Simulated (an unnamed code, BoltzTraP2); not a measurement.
# Strain and the band edges of ZnCdSe2

Aim: how do the band edges of ZnCdSe2 move and split under small strains? The cell was relaxed beforehand at this level; its volume lies 5.9 % under that of the starting entry.

Main program and level: unnamed code; DFT PBEsol, scalar-relativistic, plane waves, PAW.

### 1. Starting point

The structure is trigonal, space group R3m (No. 160). Conventional cell: a = 4.130 Å, b = 4.130 Å, c = 20.428 Å, α = 90.00°, β = 90.00°, γ = 120.00°. Nearest to Zn lie 4 Se at 2.43 to 2.49 Å. Nearest to Cd lie 4 Se at 2.59 to 2.62 Å. Nearest to Se lie 3 Zn at 2.49 Å and 1 Cd at 2.62 Å. Se has 1 Zn at 2.43 Å and 3 Cd at 2.59 Å nearest. Farther neighbours and most contacts between anions are not listed.

### 2. Tight relaxation

The runs that follow take small differences, which need a base closer to rest than an ordinary relaxation gives.

The input, input.yaml:

```yaml
crystal:
  lattice:
    - [2.0651905709, 1.192338332, 6.8093785144]
    - [-2.0651905709, 1.192338332, 6.8093785144]
    - [0.0, -2.384676664, 6.8093785144]
  atoms:
    - { symbol: Zn, position: [0.5005966692, 0.5005966692, 0.5005966692] }
    - { symbol: Cd, position: [0.9981311308, 0.9981311308, 0.9981311308] }
    - { symbol: Se, position: [0.8697626562, 0.8697626562, 0.8697626562] }
    - { symbol: Se, position: [0.3815095438, 0.3815095438, 0.3815095438] }
kpoints:
  mp_grid: { grid: [12, 12, 12] }
hamiltonian:
  xc: pbesol
scf:
  occupations: { method: fixed }
output:
  forces: true
  stress: true
  eigenvalues: true
relax:
  adjacent_minimum: "off"
  f_tol: 0.001
  max_steps: 60
  cell: { stress_tol: 0.01 }
```

The run is started by

```sh
> dft run input.yaml --threads 2 --pin off --max-ram 5120MiB --backend cpu --events-out ev --progress --plain --runs-dir out
```

Numbers of over 12 decimals in the logs are rounded to 6 here.

The program printed:

```text
[...]
cell:  # Å, volume = 100.5687 Å³
    - [2.064654, 1.192028, 6.810482]
    - [-2.064654, 1.192028, 6.810482]
    - [0, -2.384057, 6.810482]
  atoms:
    - { symbol: Zn, position: [0.500595, 0.500595, 0.500595] }
    - { symbol: Cd, position: [0.998100, 0.998100, 0.998100] }
    - { symbol: Se, position: [0.869777, 0.869777, 0.869777] }
    - { symbol: Se, position: [0.381528, 0.381528, 0.381528] }
[key lines of the parts left out:]
SCF converged after 6 iterations
Free energy (F): -22315.767469 eV
Fermi energy:    7.290404 eV
P = ⅓ Tr σ = 0.0003 GPa (0.003 kbar)
```

The job ended after 1.8 min (2 threads of Intel Xeon Platinum 8259CL at 2.50GHz (Skylake/Cascade Lake), shared host; peak memory 0.89 GiB; 3.7 min of CPU time).

Little changed from the start: no atom moved by 0.005 Å and no cell edge by 0.1 %.

Numbers from this step:

| Quantity | Value |
| --- | --- |
| free energy | -22315.7675 eV |
| pressure | 2.84e-4 GPa |
| energy per atom | -5578.9419 eV |
| volume per atom | 25.14 Å³ |
| VBM k | 0, 0, 0 |
| CBM k | 0, 0, 0 |
| gap on the ground-state mesh | 0.6287 eV |
| direct gap on the ground-state mesh | 0.6287 eV |

### 3. Curvature at the band edges

Central differences along 13 directions give the curvature at each extremum. Two step lengths are used, which the caption names.

The input, input.yaml:

```yaml
crystal:
  lattice:
    - [2.064653534, 1.1920282736, 6.8104820367]
    - [-2.064653534, 1.1920282736, 6.8104820367]
    - [0.0, -2.3840565472, 6.8104820367]
  atoms:
    - { symbol: Zn, position: [0.5005948253, 0.5005948253, 0.5005948253] }
    - { symbol: Cd, position: [0.9981002981, 0.9981002981, 0.9981002981] }
    - { symbol: Se, position: [0.8697771911, 0.8697771911, 0.8697771911] }
    - { symbol: Se, position: [0.3815276856, 0.3815276856, 0.3815276856] }
kpoints:
  mp_grid: { grid: [12, 12, 12] }
hamiltonian:
  xc: pbesol
scf:
  occupations: { method: gaussian, width: 0.01 }
  n_extra_bands: 10
output:
  eigenvalues: true
  eigenstates:
    kpoints:
      - [0.0, 0.0, 0.0]
      - [0.002628799, -0.002628799, 0.0]
      - [0.001517738, 0.001517738, -0.003035475]
      - [0.008671375, 0.008671375, 0.008671375]
      - [0.002932044, -0.000785639, -0.002146405]
      - [0.000785639, -0.002932044, 0.002146405]
      - [0.007990429, 0.004272747, 0.006131588]
      - [-0.004272747, -0.007990429, -0.006131588]
      [... 98 more points cut here ...]
checkpoint:
  read: start.run
  write: ck
  compress: false
  write_wavefunctions: false
  write_every: 100000
```

The program printed:

```text
Warning: checkpoint.read: basis.xc_grid differs: saved 2, current 1 (points along each axis for each point of the dense box; where the key is left out runs that use forces, runs that use the stress, dielectric runs by a finite field, finite-displacement phonons, runs of phonons.displacement_patterns under a GGA or a meta-GGA, phonons by method: dfpt, dielectric runs by the response, runs on support functions, runs on [...]
[...]
--- Band table (eV; the first three rows and the last of 189) ---
  k-point 0: bands = [... 28 lower, 6.2966, 7.0973, 7.2904, 7.2904, 7.9191, 9.6888, 12.8970, 12.9110, ... 6 higher]
  k-point 1: bands = [... 28 lower, 6.2277, 6.6370, 7.0664, 7.1889, 8.5695, 10.0379, 12.7015, 13.0384, ... 6 higher]
  k-point 2: bands = [... 28 lower, 5.7509, 6.0504, 6.8582, 6.9292, 9.3966, 10.6979, 12.3535, 12.9202, ... 6 higher]
  k-point 188: bands = [... 28 lower, 6.4911, 6.4911, 7.0234, 7.0234, 9.2619, 10.0493, 12.5239, 13.2191, ... 6 higher]
[key lines of the parts left out:]
SCF converged after 2 iterations
Free energy (F): -22315.767497 eV
Fermi energy:    7.604802 eV
```

Elapsed: 32 s, on 2 threads; peak memory 0.83 GiB; 64 s of CPU time.

Numbers from this step:

| Item | Value |
| --- | --- |
| gap | 0.6287 eV |
| least direct gap at the extrema | 0.6287 eV |

Principal masses from central differences at 0.008 and 0.03 1/Å; none where several bands meet, where no mass tensor could be fitted or where the gap at the point is too small for a parabola. Band extrema:

```csv
band,point,k1,k2,k3,valleys in the zone,degeneracy,E - E_VBM (eV),direct gap there (eV),m1 (m_e),m2 (m_e),m3 (m_e),DOS mass of one valley (m_e),conductivity mass (m_e),non-parabolicity (1/eV)
conduction,Γ,0,0,0,1,1,0.6287,0.6287,0.0635,0.0635,0.0738,0.0668,0.0666,1.4
valence,Γ,0,0,0,1,2,0,0.6287,-,-,-,-,-,-
```

The refined gap is 0.629 eV, within a few meV of the value on the ground-state mesh.

### 4. Strained cell: uniform, +0.5 %

Uniform scaling of the cell gives the volume potentials and the stiffness against it.

The cell differs from the one that the last finished run ended in (a 7.216 → 7.252 Å, b 7.216 → 7.252 Å, c 7.216 → 7.252 Å).

The input, input.yaml:

```yaml
crystal:
  lattice:
    - [2.0749768016, 1.197988415, 6.8445344469]
    - [-2.0749768016, 1.197988415, 6.8445344469]
    - [0.0, -2.39597683, 6.8445344469]
  atoms:
    - { symbol: Zn, position: [0.5005948253, 0.5005948253, 0.5005948253] }
    - { symbol: Cd, position: [0.9981002981, 0.9981002981, 0.9981002981] }
    - { symbol: Se, position: [0.8697771911, 0.8697771911, 0.8697771911] }
    - { symbol: Se, position: [0.3815276856, 0.3815276856, 0.3815276856] }
kpoints:
  mp_grid: { grid: [6, 6, 6] }
hamiltonian:
  xc: pbesol
scf:
  occupations: { method: gaussian, width: 0.01 }
  n_extra_bands: 8
output:
  forces: true
  stress: true
  eigenvalues: true
  eigenstates: { kpoints: [[0.0, 0.0, 0.0], [0.0, 0.0, 0.0]] }
  write_potential: true
  volumetric_format: npy
relax:
  adjacent_minimum: "off"
  f_tol: 0.002
  max_steps: 30
```

The program printed:

```text
[...]
--- Relaxed structure (4 steps of the walk, 4 accepted, 0 SCFs on fresh bases) ---
  F+E_penalty+E_count = -22315.75749221 eV   max|allowed force component| = 1.049e-3 eV/Å
  atoms:
    - { symbol: Zn, position: [0.500444, 0.500444, 0.500444] }
    - { symbol: Cd, position: [0.998238, 0.998238, 0.998238] }
    - { symbol: Se, position: [0.869884, 0.869884, 0.869884] }
    - { symbol: Se, position: [0.381433, 0.381433, 0.381433] }
[key lines of the parts left out:]
SCF converged after 3 iterations
Free energy (F): -22315.757492 eV
Fermi energy:    7.373292 eV
P = ⅓ Tr σ = -0.8144 GPa (-8.144 kbar)
```

Elapsed: 21 s, on 2 threads; peak memory 0.51 GiB.

Hardly anything moved in the relaxation; the energy changed by under 0.2 meV an atom.

From the run's Fermi level; bands 1 to 32 are filled. Levels at the listed points:

```csv
k1,k2,k3,band 30 (eV),band 31 (eV),band 32 (eV),band 33 (eV),band 34 (eV),band 35 (eV)
0,0,0,-0.4831,-0.2963,-0.2963,0.2962,2.081,5.314
0,0,0,-0.4831,-0.2963,-0.2963,0.2962,2.081,5.314
```

The pressure is -0.81 GPa.

### 5. Strained cell: uniform, -0.5 %

The opposite sign, so that central differences cancel the even orders.

The cell differs from the one that the last finished run ended in (a 7.252 → 7.180 Å, b 7.252 → 7.180 Å, c 7.252 → 7.180 Å).

input.yaml, as its differences from that of step 4:

```diff
@@ -2,5 +2,5 @@
   lattice:
-    - [2.0749768016, 1.197988415, 6.8445344469]
-    - [-2.0749768016, 1.197988415, 6.8445344469]
-    - [0.0, -2.39597683, 6.8445344469]
+    - [2.0543302663, 1.1860681322, 6.7764296265]
+    - [-2.0543302663, 1.1860681322, 6.7764296265]
+    - [0.0, -2.3721362645, 6.7764296265]
   atoms:
```

The program printed:

```text
[...]
Crystal: 4 atoms, lattice volume = 99.068 Å³
Basis set: ecut = 420 eV, 1919 PW (Γ), FFT grids on a1−a2, a2, −a2+a3, exchange–correlation on 60×96×60 points (8 copies of the dense FFT grid, shifted against one another)
Bands: 40, of which v1, the nominal top of the filled ones, is band 32 counted from 1 (31 counted from 0)
Symmetry: 6 space group operations
[...]
--- Relaxed structure (3 steps of the walk, 3 accepted, 0 SCFs on fresh bases) ---
  F+E_penalty+E_count = -22315.75716079 eV   max|allowed force component| = 1.723e-3 eV/Å
  atoms:
    - { symbol: Zn, position: [0.500723, 0.500723, 0.500723] }
    - { symbol: Cd, position: [0.997957, 0.997957, 0.997957] }
    - { symbol: Se, position: [0.869692, 0.869692, 0.869692] }
    - { symbol: Se, position: [0.381627, 0.381627, 0.381627] }
[key lines of the parts left out:]
SCF converged after 5 iterations
Free energy (F): -22315.757161 eV
Fermi energy:    7.845220 eV
P = ⅓ Tr σ = 0.8946 GPa (8.946 kbar)
```

Wall time 17 s (2 threads); peak memory 0.51 GiB; 33 s of CPU time.

No atom moved by 0.005 Å in the relaxation.

From the run's Fermi level; bands 1 to 32 are filled. Levels at the listed points:

```csv
k1,k2,k3,band 30 (eV),band 31 (eV),band 32 (eV),band 33 (eV),band 34 (eV),band 35 (eV)
0,0,0,-0.533,-0.3311,-0.3311,0.331,2.085,5.267
0,0,0,-0.533,-0.3311,-0.3311,0.331,2.085,5.267
```

The pressure is 0.89 GPa.

### 6. Strained cell: along x, +0.5 %

A stretch along x gives the potentials and stresses for that axis.

input.yaml, as its differences from that of step 5:

```diff
@@ -2,5 +2,5 @@
   lattice:
-    - [2.0543302663, 1.1860681322, 6.7764296265]
-    - [-2.0543302663, 1.1860681322, 6.7764296265]
-    - [0.0, -2.3721362645, 6.7764296265]
+    - [2.0749768016, 1.1920282736, 6.8104820367]
+    - [-2.0749768016, 1.1920282736, 6.8104820367]
+    - [0.0, -2.3840565472, 6.8104820367]
   atoms:
```

The program printed:

```text
[...]
Crystal: 4 atoms, lattice volume = 101.072 Å³
Basis set: ecut = 420 eV, 1929 PW (Γ), FFT grids on a1−a2, a2, −a2+a3, exchange–correlation on 60×100×60 points (8 copies of the dense FFT grid, shifted against one another)
Bands: 40, of which v1, the nominal top of the filled ones, is band 32 counted from 1 (31 counted from 0)
Symmetry: 2 space group operations
[...]
--- Relaxed structure (3 steps of the walk, 3 accepted, 0 SCFs on fresh bases) ---
  F+E_penalty+E_count = -22315.76075643 eV   max|allowed force component| = 1.478e-3 eV/Å
  atoms:
    - { symbol: Zn, position: [0.500633, 0.500633, 0.500560] }
    - { symbol: Cd, position: [0.997603, 0.997603, 0.999488] }
    - { symbol: Se, position: [0.870175, 0.870175, 0.868898] }
    - { symbol: Se, position: [0.381589, 0.381589, 0.381054] }
[key lines of the parts left out:]
SCF converged after 5 iterations
Free energy (F): -22315.760756 eV
Fermi energy:    7.531967 eV
P = ⅓ Tr σ = -0.2652 GPa (-2.652 kbar)
```

It took 45 s on 2 threads; peak memory 0.59 GiB.

The steps of the relaxation:

```csv
step,energy less that of the first step (eV),largest force component (eV/Å)
1,0.0000,0.0296
2,-0.0002,0.0093
3,-0.0002,0.0015
```

The run keeps the 2 symmetry operations that it works with, so distortions that break them were not tested.

Final coordinates:

```xyz
4
Lattice="2.0750 1.1920 6.8105 -2.0750 1.1920 6.8105 0.0000 -2.3841 6.8105" Properties=species:S:1:pos:R:3 pbc="T T T"
Zn    0.0000    0.0002   10.2282
Cd    0.0000   -0.0045   20.3953
Se    0.0000    0.0030   17.7702
Se    0.0000    0.0013    7.7928
```

From the run's Fermi level; bands 1 to 32 are filled. Levels at the listed points:

```csv
k1,k2,k3,band 30 (eV),band 31 (eV),band 32 (eV),band 33 (eV),band 34 (eV),band 35 (eV)
0,0,0,-0.4958,-0.327,-0.3053,0.3053,2.065,5.283
0,0,0,-0.4958,-0.327,-0.3053,0.3053,2.065,5.283
```

First to last step the energy falls by 0.000 eV; the largest move, 0.005 Å, is that of Cd2.

### 7. Strained cell: along x, -0.5 %

The same strain reversed: the difference of the two runs gives the linear term.

The cell differs from the one that the last finished run ended in (γ 33.4 → 33.1°; other edges change by under 0.2 %).

input.yaml, as its differences from that of step 6:

```diff
@@ -2,4 +2,4 @@
   lattice:
-    - [2.0749768016, 1.1920282736, 6.8104820367]
-    - [-2.0749768016, 1.1920282736, 6.8104820367]
+    - [2.0543302663, 1.1920282736, 6.8104820367]
+    - [-2.0543302663, 1.1920282736, 6.8104820367]
     - [0.0, -2.3840565472, 6.8104820367]
```

The program printed:

```text
[...]
Crystal: 4 atoms, lattice volume = 100.066 Å³
Basis set: ecut = 420 eV, 1925 PW (Γ), FFT grids on a1−a2, a2, −a2+a3, exchange–correlation on 60×100×60 points (8 copies of the dense FFT grid, shifted against one another)
Bands: 40, of which v1, the nominal top of the filled ones, is band 32 counted from 1 (31 counted from 0)
Symmetry: 2 space group operations
[...]
--- Relaxed structure (4 steps of the walk, 4 accepted, 0 SCFs on fresh bases) ---
  F+E_penalty+E_count = -22315.76059281 eV   max|allowed force component| = 1.207e-3 eV/Å
  atoms:
    - { symbol: Zn, position: [0.500544, 0.500544, 0.500591] }
    - { symbol: Cd, position: [0.998622, 0.998622, 0.996659] }
    - { symbol: Se, position: [0.869353, 0.869353, 0.870810] }
    - { symbol: Se, position: [0.381482, 0.381482, 0.381939] }
[key lines of the parts left out:]
SCF converged after 3 iterations
Free energy (F): -22315.760593 eV
Fermi energy:    7.693092 eV
P = ⅓ Tr σ = 0.2897 GPa (2.897 kbar)
```

It took 42 s on 2 threads; peak memory 0.59 GiB; 83 s of CPU time.

Step by step:

```csv
step,energy less that of the first step (eV),largest force component (eV/Å)
1,0.0000,0.0314
2,-0.0002,0.0106
3,-0.0002,0.0024
4,-0.0002,0.0012
```

The run keeps the 2 symmetry operations that it works with, so distortions that break them were not tested.

Final coordinates:

```
Zn Cd Se
1.0
     2.05433    1.19203    6.81048
    -2.05433    1.19203    6.81048
     0.00000   -2.38406    6.81048
Zn Cd Se
1 1 2
Direct
  0.50054 0.50054 0.50059
  0.99862 0.99862 0.99666
  0.86935 0.86935 0.87081
  0.38148 0.38148 0.38194
```

From the run's Fermi level; bands 1 to 32 are filled. Levels at the listed points:

```csv
k1,k2,k3,band 30 (eV),band 31 (eV),band 32 (eV),band 33 (eV),band 34 (eV),band 35 (eV)
0,0,0,-0.531,-0.3331,-0.3106,0.3106,2.09,5.254
0,0,0,-0.531,-0.3331,-0.3106,0.3106,2.09,5.254
```

From the first step to the last the energy fell by 0.000 eV, and the largest move was 0.005 Å (Cd2).

(Continued in part 2 of 2.)

[Launcher and loader lines and one remark on files are left out of these logs.]

[Logs are printed without paths, hosts, clocks, repeated set-up lines and the standing remarks that a program may print on its own settings, such as how far it seeks lower states.]

[Hosts, paths, dates, database ids (printed as entryN), source tags and the programs' standing remarks are cut or masked in the printed files.]
